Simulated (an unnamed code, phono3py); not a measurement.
# CsBr (Pm-3m): solver, mesh and scattering choices in phono3py, part 5 of 5

The second- and third-order constants of CsBr come from an earlier supercell run; what does phono3py make of them?

phono3py 4.10.0; DFT LDA, scalar-relativistic, plane waves, PAW; phono3py on the unnamed code's force constants.

So far, κ at 300 K (W/m/K): step 2 (relaxation-time solution) 1.82; step 18 (Gaussian smearing, third order supercell 3×3×3, supercell 6×6×6 (run 2)) 1.63; step 20 (without the dipole term, third order supercell 3×3×3, supercell 6×6×6) 1.83; step 21 (a changed mass, third order supercell 3×3×3, supercell 6×6×6) 2.42; step 22 (mass disorder, third order supercell 3×3×3, supercell 6×6×6) 1.27.

The database entry behind the starting cell differs from later determinations by our own check (0.1 to 0.3 % short, probably kX units), so it need not match the best structure at ambient conditions.

## 23. A faulty attempt, third order supercell 3×3×3, supercell 6×6×6

This input was changed on purpose, to see how the program answers.

Input file phono3py.yaml:

```yaml
phono3py:
  version: "4.10.0"
  frequency_unit_conversion_factor: 15.633302
  symmetry_tolerance: 1.00000e-05

physical_unit:
  atomic_mass: "AMU"
  length: "angstrom"

space_group:
  type: "Pm-3m"
  number: 221
  Hall_symbol: "-P 4 2 3"

primitive_matrix:
- [  1.000000000000000,  0.000000000000000,  0.000000000000000 ]
- [  0.000000000000000,  1.000000000000000,  0.000000000000000 ]
- [  0.000000000000000,  0.000000000000000,  1.000000000000000 ]

supercell_matrix:
- [   3,   0,   0 ]
- [   0,   3,   0 ]
- [   0,   0,   3 ]

# [primitive_cell block left out]
unit_cell:
  lattice:
  - [     4.139019769900000,     0.000000000000000,     0.000000000000000 ] # a
  - [     0.000000000000000,     4.139019769900000,     0.000000000000000 ] # b
  - [     0.000000000000000,     0.000000000000000,     4.139019769900000 ] # c
  points:
  - symbol: Cs # 1
    coordinates: [  0.000000000000000,  0.000000000000000,  0.000000000000000 ]
    mass: 132.905452
    reduced_to: 1
  - symbol: Br # 2
    coordinates: [  0.500000000000000,  0.500000000000000,  0.500000000000000 ]
    mass: 79.904000
    reduced_to: 2

# [supercell block left out]
phonon_supercell_matrix:
- [   6,   0,   0 ]
- [   0,   6,   0 ]
- [   0,   0,   6 ]

# [phonon_primitive_cell block left out]
# [phonon_supercell block left out]
nac:
  born_effective_charge:
  - # 1 (Cs)
    - [  1.331131348689770,  0.000000000000000,  0.000000000000000 ]
    - [  0.000000000000000,  1.331131348689770,  0.000000000000000 ]
    - [  0.000000000000000,  0.000000000000000,  1.331131348689770 ]
  - # 2 (Br)
    - [ -1.331131348689770,  0.000000000000000,  0.000000000000000 ]
    - [  0.000000000000000, -1.331131348689770,  0.000000000000000 ]
    - [  0.000000000000000,  0.000000000000000, -1.331131348689770 ]
  dielectric_constant:
    - [  3.380489665625677,  0.000000000000000,  0.000000000000000 ]
    - [  0.000000000000000,  3.380489665625677,  0.000000000000000 ]
    - [  0.000000000000000,  0.000000000000000,  3.380489665625676 ]
  unit_conversion_factor: 14.399645
```

Started as:

```sh
$ phono3py phono3py.yaml --mesh 7 7 7 --br --ts 1
```

Log:

```text
[banner, memory and clock lines left out]
Rust backend (phonors) using rayon (8 threads).
Running in phono3py.load mode.
Spglib version 2.8.0
----------------------------- General settings -----------------------------
Run mode: conductivity-RTA
HDF5 data compression filter: gzip
Crystal structure was read from "phono3py.yaml".
Supercell (dim): [3 3 3]
Phonon supercell (dim-fc2): [6 6 6]
Primitive matrix:
  [1. 0. 0.]
  [0. 1. 0.]
  [0. 0. 1.]
Spacegroup: Pm-3m (221)
Use -v option to watch primitive cell, unit cell, and supercell structures.
NAC parameters were read from "phono3py.yaml".
fc3 was read from "fc3.hdf5".
fc2 was read from "fc2.hdf5".
----------------------------- Force constants ------------------------------
Max drift of fc3: 0.00000000 (yzz) 0.00000000 (yzz) 0.00000000 (yzz)
Max drift of fc2: 0.00000000 (yy) 0.00000000 (yy)
--------------------------- Calculation settings ---------------------------
Non-analytical term correction (NAC): True
NAC unit conversion factor:  14.39964
BZ integration: Tetrahedron-method
Temperature:  1.0
Cutoff frequency: 0.01
Mesh sampling: [ 7 7 7 ]
Generating grid system ... [ 7 7 7 ]
fc3-r2q-transformation over three atoms: True
--------------------------- Phonon calculations ----------------------------
  PRB 50, 13035(R) (1994), PRB 55, 10355 (1997)
  G-cutoff distance: 1.00, Number of G-points: 305, Lambda: 0.19
Running harmonic phonon calculations...
-------------------- Lattice thermal conductivity (RTA) --------------------
Running heat capacity calculations...
Running velocity calculations...
======================= Grid point 0 (1/20) =======================
q-point: ( 0.00  0.00  0.00)
Boundary mean free path (millimeter): 1000.000
Number of triplets: 20
Frequency     group velocity (x, y, z)     |gv|
  -0.000   (   0.000    0.000    0.000)    0.000
   0.000   (   0.000    0.000    0.000)    0.000
   0.000   (   0.000    0.000    0.000)    0.000
   2.450   (   0.000    0.000    0.000)    0.000
   2.450   (   0.000    0.000    0.000)    0.000
   2.450   (   0.000    0.000    0.000)    0.000
======================= Grid point 1 (2/20) =======================
q-point: ( 0.14  0.00  0.00)
Boundary mean free path (millimeter): 1000.000
Number of triplets: 40
Frequency     group velocity (x, y, z)     |gv|
   0.537   (  14.992    0.000    0.000)   14.992
   0.537   (  14.992    0.000    0.000)   14.992
   0.916   (  25.390    0.000    0.000)   25.390
   2.403   (  -2.655    0.000    0.000)    2.655
   2.403   (  -2.655    0.000    0.000)    2.655
   3.487   (  -3.258    0.000    0.000)    3.258
[17 grid points left out]
======================= Grid point 171 (20/20) =======================
q-point: ( 0.43  0.43  0.43)
Boundary mean free path (millimeter): 1000.000
Number of triplets: 44
Frequency     group velocity (x, y, z)     |gv|
   1.788   (   2.563    2.563    2.563)    4.439
   1.835   (   1.624    1.624    1.624)    2.813
   1.835   (   1.624    1.624    1.624)    2.813
   2.595   (   0.296    0.296    0.296)    0.513
   2.595   (   0.296    0.296    0.296)    0.513
   2.618   (  -0.197   -0.197   -0.197)    0.341
=================== End of collection of collisions ===================
----------- Thermal conductivity (W/m-k) with tetrahedron method -----------
#  T(K)        xx         yy         zz         yz         xz         xy
    1.0       0.014      0.014      0.014      0.000      0.000      0.000

Thermal conductivity related properties were written into
"kappa-m777.hdf5".
Summary of calculation was written in "phono3py.yaml".
```

The job ended after 6.8 s (8 threads of Intel Xeon at 2.70GHz, shared host; peak memory 0.25 GiB; 7.6 s of CPU time).

The run finished. A setting was moved off its sound value on purpose, so it serves as a test and not as the result.

The fault put into the input: 1 K on a mesh that holds no mode populated at that temperature.

## 24. Outcome

| Item | Value |
| --- | --- |
| κ at 300 K, RTA, natural isotopes, mesh 15×15×15 | 1.82 W/m/K |
| κ at 300 K, RTA, pure, mesh 15×15×15 | 1.82 W/m/K |
| κ at 300 K, LBTE, mesh 15×15×15 | 1.90 W/m/K |
| κ at 300 K, with coherences, mesh 15×15×15 | 1.85 W/m/K |
| κ at 300 K, no dipole term, mesh 15×15×15 | 1.83 W/m/K |

In words: On these constants κ of CsBr at 300 K is 1.82 W/(m K) in the base run, by relaxation time; smearing and coherences move that between 1.63 and 1.87. The full solution gives 1.90 W/(m K) (phono3py, mesh 15×15×15). On the same constants and mesh the unnamed code's figure, which includes its coherence part, and phono3py's, which doesn't, differ by up to 4.2 %; with phono3py's own coherence part added, which is defined differently, the largest difference is 0.61 %. The last step of the mesh series (17 to 23) moves κ at 300 K by -4.3 %, while the coarsest mesh gives 91 % of the densest value. Normal processes make 54 % of the three-phonon scattering at 300 K, weighting modes by their heat capacity. A boundary length of 0.03 µm leaves 53 % of κ at 300 K. A boundary length of 0.1 µm leaves 67 % of κ at 300 K. Scaling the mass of Cs by 0.8 at fixed force constants, a model exercise, multiplies the isotope-free κ by 1.33. A mass variance of 0.01 on the Cs sites, typed in place of the natural one, gives 70 % of the base value. The cell of these runs is 10 % smaller in volume than the database cell; frequencies and all that rests on them shift with it.

[Logs are printed without paths, hosts, clocks, repeated set-up lines and the standing remarks that a program may print on its own settings, such as how far it seeks lower states.]

[Hosts, paths, dates, database ids (printed as entryN), source tags and the programs' standing remarks are cut or masked in the printed files.]

[A step with changed settings may run another functional than the one named; its input shows which.]
